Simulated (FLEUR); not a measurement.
# MnAs: cost and accuracy of all numerical settings together, part 3 of 3

Aim: see how far the moments and order energies of MnAs move with all numerical settings together, and what each rung costs.

FLEUR MaX-R8.1; PBE; all-electron FLAPW, Dirac cores, scalar-relativistic bands.

So far, largest spin moment in the muffin-tin sphere (μB): step 2 (rung 1 (Kmax 2.34 1/bohr, mesh 4×4×2), start ferro ++) 2.87; step 5 (rung 2 (Kmax 2.88 1/bohr, mesh 6×6×6), start antiferro +-) 3.15; step 6 (rung 3 (Kmax 3.6 1/bohr, mesh 8×8×8), start ferro ++) 3.32; step 7 (rung 3 (Kmax 3.6 1/bohr, mesh 8×8×8), start antiferro +-) 3.16; step 8 (rung 4 (Kmax 4.14 1/bohr, mesh 12×12×6), start ferro ++) 3.34.

The database entry behind the starting cell differs from later determinations by our own check (0.1 to 0.3 % short, probably kX units), so it need not match the best structure at ambient conditions.

## Step 9: Rung 4 (Kmax 4.14 1/bohr, mesh 12×12×6), start antiferro +-

File inp.xml:

```
<?xml version="1.0" encoding="UTF-8" standalone="no"?>
<fleurInput fleurInputVersion="0.39">
   <comment>
      MnAs
   </comment>
   <calculationSetup>
      <cutoffs Kmax="4.14" Gmax="12.4" GmaxXC="12.4" numbands="0"/>
      <scfLoop itmax="90" minDistance="0.00002" maxIterBroyd="15" imix="Anderson" alpha="0.05" precondParam="0.0" spinf="2.0" sdNocoIR="T"/>
      <coreElectrons ctail="T" frcor="F" kcrel="0" coretail_lmax="0"/>
      <xcFunctional name="pbe" relativisticCorrections="F"/>
      <magnetism jspins="2"/>
      <soc l_soc="F" theta="0.0" phi="0.0" spav="F"/>
      <expertModes spex="0" secvar="F"/>
      <geometryOptimization l_f="F" forcealpha="1.0" forcemix="BFGS" epsdisp="0.00001" epsforce="0.00001"/>
      <ldaU l_linMix="F" mixParam="0.05" spinf="1.0"/>
   </calculationSetup>
   <cell>
      <bzIntegration valenceElectrons="60.0" mode="hist" fermiSmearingEnergy="0.00293995">
         <kPointListSelection listName="default-1"/>
         <xi:include xmlns:xi="http://www.w3.org/2001/XInclude" href="kpts.xml"> </xi:include>
      </bzIntegration>
      <xi:include xmlns:xi="http://www.w3.org/2001/XInclude" href="sym.xml"> </xi:include>
      <bulkLattice scale="1.0">
         <bravaisMatrix>
            <row-1>    7.0108839222282047     0.0000000000188973     0.0000000000000000</row-1>
            <row-2>   -3.5054419611141023     6.0716035796279417     0.0000000000000000</row-2>
            <row-3>    0.0000000000000000     0.0000000000000000    10.7544313750985996</row-3>
         </bravaisMatrix>
      </bulkLattice>
   </cell>
   <atomSpecies>
      <species name="Manganese 3.501" element="Mn" atomicNumber="25">
         <mtSphere radius="2.37" gridPoints="783" logIncrement="0.016"/>
         <atomicCutoffs lmax="10" lnonsphr="8"/>
         <electronConfig flipSpins="F">
            <coreConfig>(1s1/2) (2s1/2) (2p1/2) (2p3/2)</coreConfig>
            <valenceConfig>(3s1/2) (3p1/2) (3p3/2) (4s1/2) (3d3/2) (3d5/2)</valenceConfig>
            <stateOccupation state="(3d3/2)" spinUp="1.2505" spinDown="0.7495"/>
            <stateOccupation state="(3d5/2)" spinUp="3.0" spinDown="0.0"/>
         </electronConfig>
         <energyParameters s="4" p="4" d="3" f="4"/>
         <lo type="SCLO" l="0" n="3" eDeriv="0"/>
         <lo type="SCLO" l="1" n="3" eDeriv="0"/>
      </species>
      <species name="Manganese -3.501" element="Mn" atomicNumber="25">
         <mtSphere radius="2.37" gridPoints="783" logIncrement="0.016"/>
         <atomicCutoffs lmax="10" lnonsphr="8"/>
         <electronConfig flipSpins="F">
            <coreConfig>(1s1/2) (2s1/2) (2p1/2) (2p3/2)</coreConfig>
            <valenceConfig>(3s1/2) (3p1/2) (3p3/2) (4s1/2) (3d3/2) (3d5/2)</valenceConfig>
            <stateOccupation state="(3d3/2)" spinUp="0.7495" spinDown="1.2505"/>
            <stateOccupation state="(3d5/2)" spinUp="0.0" spinDown="3.0"/>
         </electronConfig>
         <energyParameters s="4" p="4" d="3" f="4"/>
         <lo type="SCLO" l="0" n="3" eDeriv="0"/>
         <lo type="SCLO" l="1" n="3" eDeriv="0"/>
      </species>
      <species name="Arsenic (As)" element="As" atomicNumber="33">
         <mtSphere radius="2.37" gridPoints="783" logIncrement="0.016"/>
         <atomicCutoffs lmax="10" lnonsphr="8"/>
         <electronConfig flipSpins="F">
            <coreConfig>(1s1/2) (2s1/2) (2p1/2) (2p3/2) (3s1/2) (3p1/2) (3p3/2)</coreConfig>
            <valenceConfig>(4s1/2) (3d3/2) (3d5/2) (4p1/2) (4p3/2)</valenceConfig>
            <stateOccupation state="(4p1/2)" spinUp="0.500000" spinDown="0.500000"/>
            <stateOccupation state="(4p3/2)" spinUp="1.000000" spinDown="1.000000"/>
         </electronConfig>
         <energyParameters s="4" p="4" d="3" f="4"/>
      </species>
   </atomSpecies>
   <atomGroups>
      <atomGroup species="Manganese 3.501">
         <relPos label="                   1">.0000000000 .0000000000 .0000000000</relPos>
         <force calculate="T" relaxXYZ="TTT"/>
      </atomGroup>
      <atomGroup species="Manganese -3.501">
         <relPos label="                   2">.0000000000 .0000000000 1.000/2.000</relPos>
         <force calculate="T" relaxXYZ="TTT"/>
      </atomGroup>
      <atomGroup species="Arsenic (As)">
         <relPos label="                   3">1.000/3.000 -1.000/3.000 1.000/4.000</relPos>
         <relPos label="                   4">-1.000/3.000 1.000/3.000 -1.000/4.000</relPos>
         <force calculate="T" relaxXYZ="TTT"/>
      </atomGroup>
   </atomGroups>
   <output dos="F" band="F" slice="F">
      <bandDOS minEnergy="-.5*Htr" maxEnergy="0.5*Htr" sigma="0.015" storeEVData="T"/>
      <plotting iplot="0" polar="F">
         <plot TwoD="T" vec1="  1.0  0.0  0.0" vec2="  0.0  1.0  0.0" vec3="  0.0  0.0  1.0" zero="  0.0  0.0  0.0" file="plot"/>
      </plotting>
      <moessbauerParams electricFieldGradient="F" isomerShift="F" coreHyperfine="F" valenceHyperfine="F"/>
   </output>
</fleurInput>
```

File crystal.txt:

```
MnAs
&input film=F cartesian=F /
3.70999999998  0.00000000001  0.00000000000
-1.85499999999  3.21295424802  0.00000000000
0.00000000000  0.00000000000  5.69100000000
1.8897261246
1.0 1.0 1.0

4
25 0.00000000000  0.00000000000  0.00000000000 : 3.501
25 0.00000000000  0.00000000000  0.50000000000 : -3.501
33 0.33333333333  0.66666666667  0.25000000000
33 0.66666666667  0.33333333333  0.75000000000

&kpt div1=12 div2=12 div3=6 gamma=T /
```

Launch:

```console
$ OMP_NUM_THREADS=1 inpgen -f crystal.txt > inpgen.log  # inp.xml is then edited as shown
$ OMP_NUM_THREADS=1 mpirun -n 4 fleur_MPI > fleur.log
```

What it wrote:

```text
[banner, memory and clock lines left out]
Welcome to FLEUR        (www.flapw.de)
      MaX-Release 8.1          (www.max-centre.eu)

 ========== k-point set info ==========
 Selected k-point list: default-1
 k-point list type: mesh
 12 x 12 x 6
 Number of k points: 100

 [... set-up left out ...]
 Iteration:     1   Distance:       6.92463187 me/bohr^3
 Iteration:     2   Distance:       6.10241326 me/bohr^3
 Iteration:     3   Distance:       5.35732494 me/bohr^3
 Iteration:     4   Distance:       2.30718664 me/bohr^3
 Iteration:     5   Distance:       1.77537371 me/bohr^3
[...]
<sumOfEigenvalues value="    -3949.1705806669">
               <coreElectrons value="-3905.3396899103"/>
               <valenceElectrons value="-43.8308907566"/>
            </sumOfEigenvalues>
         [... left out ...]
            <freeEnergy value="-6839.5004342425"/>
            <extrapolationTo0K value="-6839.4989886207"/>
         </totalEnergy>
         <densityConvergence units="me/bohr^3">
            <chargeDensity spin="1" distance="0.0000108435"/>
            <chargeDensity spin="2" distance="0.0000078356"/>
            <overallChargeDensity distance="0.0000151900"/>
            <spinDensity distance="0.0000112792"/>
         </densityConvergence>
      </iteration>
```

The job ended after 3.4 min (4 MPI ranks of Arm Neoverse V1, shared host; peak memory 0.37 GiB).

This step gave:

```
free energy                                                       : -186112.2880 eV
program's band gap on this mesh (in a metal only a level spacing) : 6.90e-9 eV
magnetization                                                     : 0 μB
final state                                                       : antiferromagnetic
largest moment                                                    : 3.156 μB
```

This start lies +106.1 meV a seeded atom from the first, a change of -2.7 meV since rung 3; its largest moment is 3.16 μB.

## Step 10: A faulty input

An input with a fault is tried, to see how the program answers.

File inp.xml:

```
<?xml version="1.0" encoding="UTF-8" standalone="no"?>
<fleurInput fleurInputVersion="0.39">
   <comment>
      MnAs
   </comment>
   <calculationSetup>
      <cutoffs Kmax="3.6" Gmax="10.8" GmaxXC="10.8" numbands="0"/>
      <scfLoop itmax="75" minDistance="0.00002" maxIterBroyd="15" imix="Anderson" alpha="0.05" precondParam="0.0" spinf="2.0" sdNocoIR="T"/>
      <coreElectrons ctail="T" frcor="F" kcrel="0" coretail_lmax="0"/>
      <xcFunctional name="pbe96" relativisticCorrections="F"/>
      <magnetism jspins="2"/>
      <soc l_soc="F" theta="0.0" phi="0.0" spav="F"/>
      <expertModes spex="0" secvar="F"/>
      <geometryOptimization l_f="F" forcealpha="1.0" forcemix="BFGS" epsdisp="0.00001" epsforce="0.00001"/>
      <ldaU l_linMix="F" mixParam="0.05" spinf="1.0"/>
   </calculationSetup>
   <cell>
      <bzIntegration valenceElectrons="60.0" mode="hist" fermiSmearingEnergy="0.00293995">
         <kPointListSelection listName="default-1"/>
         <xi:include xmlns:xi="http://www.w3.org/2001/XInclude" href="kpts.xml"> </xi:include>
      </bzIntegration>
      <xi:include xmlns:xi="http://www.w3.org/2001/XInclude" href="sym.xml"> </xi:include>
      <bulkLattice scale="1.0">
         <bravaisMatrix>
            <row-1>    7.0108839222282047     0.0000000000188973     0.0000000000000000</row-1>
            <row-2>   -3.5054419611141023     6.0716035796279417     0.0000000000000000</row-2>
            <row-3>    0.0000000000000000     0.0000000000000000    10.7544313750985996</row-3>
         </bravaisMatrix>
      </bulkLattice>
   </cell>
   <atomSpecies>
      <species name="Manganese 3.501" element="Mn" atomicNumber="25">
         <mtSphere radius="2.37" gridPoints="783" logIncrement="0.016"/>
         <atomicCutoffs lmax="8" lnonsphr="6"/>
         <electronConfig flipSpins="F">
            <coreConfig>(1s1/2) (2s1/2) (2p1/2) (2p3/2)</coreConfig>
            <valenceConfig>(3s1/2) (3p1/2) (3p3/2) (4s1/2) (3d3/2) (3d5/2)</valenceConfig>
            <stateOccupation state="(3d3/2)" spinUp="1.2505" spinDown="0.7495"/>
            <stateOccupation state="(3d5/2)" spinUp="3.0" spinDown="0.0"/>
         </electronConfig>
         <energyParameters s="4" p="4" d="3" f="4"/>
         <lo type="SCLO" l="0" n="3" eDeriv="0"/>
         <lo type="SCLO" l="1" n="3" eDeriv="0"/>
      </species>
      <species name="Arsenic (As)" element="As" atomicNumber="33">
         <mtSphere radius="2.37" gridPoints="783" logIncrement="0.016"/>
         <atomicCutoffs lmax="8" lnonsphr="6"/>
         <electronConfig flipSpins="F">
            <coreConfig>(1s1/2) (2s1/2) (2p1/2) (2p3/2) (3s1/2) (3p1/2) (3p3/2)</coreConfig>
            <valenceConfig>(4s1/2) (3d3/2) (3d5/2) (4p1/2) (4p3/2)</valenceConfig>
            <stateOccupation state="(4p1/2)" spinUp="0.500000" spinDown="0.500000"/>
            <stateOccupation state="(4p3/2)" spinUp="1.000000" spinDown="1.000000"/>
         </electronConfig>
         <energyParameters s="4" p="4" d="3" f="4"/>
      </species>
   </atomSpecies>
   <atomGroups>
      <atomGroup species="Manganese 3.501">
         <relPos label="                   1">.0000000000 .0000000000 .0000000000</relPos>
         <relPos label="                   2">.0000000000 .0000000000 1.000/2.000</relPos>
         <force calculate="T" relaxXYZ="TTT"/>
      </atomGroup>
      <atomGroup species="Arsenic (As)">
         <relPos label="                   3">1.000/3.000 -1.000/3.000 1.000/4.000</relPos>
         <relPos label="                   4">-1.000/3.000 1.000/3.000 -1.000/4.000</relPos>
         <force calculate="T" relaxXYZ="TTT"/>
      </atomGroup>
   </atomGroups>
   <output dos="F" band="F" slice="F">
      <bandDOS minEnergy="-.5*Htr" maxEnergy="0.5*Htr" sigma="0.015" storeEVData="T"/>
      <plotting iplot="0" polar="F">
         <plot TwoD="T" vec1="  1.0  0.0  0.0" vec2="  0.0  1.0  0.0" vec3="  0.0  0.0  1.0" zero="  0.0  0.0  0.0" file="plot"/>
      </plotting>
      <moessbauerParams electricFieldGradient="F" isomerShift="F" coreHyperfine="F" valenceHyperfine="F"/>
   </output>
</fleurInput>
```

File crystal.txt:

```
MnAs
&input film=F cartesian=F /
3.70999999998  0.00000000001  0.00000000000
-1.85499999999  3.21295424802  0.00000000000
0.00000000000  0.00000000000  5.69100000000
1.8897261246
1.0 1.0 1.0

4
25 0.00000000000  0.00000000000  0.00000000000 : 3.501
25 0.00000000000  0.00000000000  0.50000000000 : 3.501
33 0.33333333333  0.66666666667  0.25000000000
33 0.66666666667  0.33333333333  0.75000000000

&kpt div1=12 div2=12 div3=6 gamma=T /
```

What it wrote:

```text
Welcome to FLEUR        (www.flapw.de)
      MaX-Release 8.1          (www.max-centre.eu)
inp.xml:10: Schemas validity error : Element 'xcFunctional', attribute 'name': [facet 'enumeration'] The value 'pbe96' is not an element of the set {'x-a', 'mjw', 'pz', 'bh', 'wign', 'hl', 'vwn', 'xal', 'l91', 'pw91', 'pbe', 'rpbe', 'Rpbe', 'wc', 'PBEs', 'pbe0', 'hse', 'vhse', 'lhse', 'hf', 'LibXC'}.
**************FLEUR-Error*****************
Error message: XML document cannot be validated against Schema.
Error occurred in subroutine: xml%ValidateDoc
Hint: If there are no details listed above this message use 'xmllint --xinclude --schema FleurInputSchema.xsd inp.xml'.
Error from PE:0/4
*****************************************

Memory (rank 0): 0.025 GB (peak 0.025 GB)
```

Elapsed: 2.5 s, on 4 MPI ranks; peak memory 0.1 GiB.

The program refused the input before any cycle.

The program's message: “XML document cannot be validated against Schema.”

The fault in the input: an unknown functional.

The functional must be one that the program lists.

## Step 11: The rungs together

Ladder, by row:

```tsv
rung	Kmax (1/bohr)	mesh	lmax, lnonsphr	state from the first start	state from the second start	second less first (meV a seeded atom)	moment, first (μB)	moment, second (μB)	CPU time (s), all starts
1	2.34	4x4x2	6, 4	ferromagnetic	antiferromagnetic	95.03	2.871	2.972	45.17
2	2.88	6x6x6	6, 6	ferromagnetic	antiferromagnetic	92.72	3.358	3.153	101.3
3	3.6	8x8x8	8, 6	ferromagnetic	antiferromagnetic	108.8	3.324	3.161	389.7
4	4.14	12x12x6	10, 8	ferromagnetic	antiferromagnetic	106.1	3.336	3.156	1283
```

## Step 12: What came out

```yaml
range_of_the_moment_in_the_table_first_start: 2.87 to 3.36 μB
range_of_cpu_time: 45 s to 21 min
range_of_the_energy_difference: 92.7 to 109 meV a seeded atom
first_rung_from_which_all_stay_within_5p3_mev_of_the_last_moments_within_0p06_mu_b: 3
```

**Reading.** From rung 3 on the result stays within 2.7 meV of the last rung, inside the margin of 5.3 meV (5 % of the last value, 2 meV at least; moments within 0.06 μB), at 30 % of the last rung's cost. The first start ends lower on every rung, so the sign of the difference is steady; whether functional and cell give the true order is another matter. Differences are of free energies, so a wide smearing enters them.

[Logs and program files are shortened in this print: banners, set-up blocks, solver, clock and traceback lines can be left out without a mark of their own.]

[Logs are printed without paths, hosts, clocks, repeated set-up lines and the standing remarks that a program may print on its own settings, such as how far it seeks lower states.]

[Hosts, paths, dates, database ids (printed as entryN), source tags and the programs' standing remarks are cut or masked in the printed files.]

[Where a cell is said to come from a database of computed structures, the database is the Materials Project.]
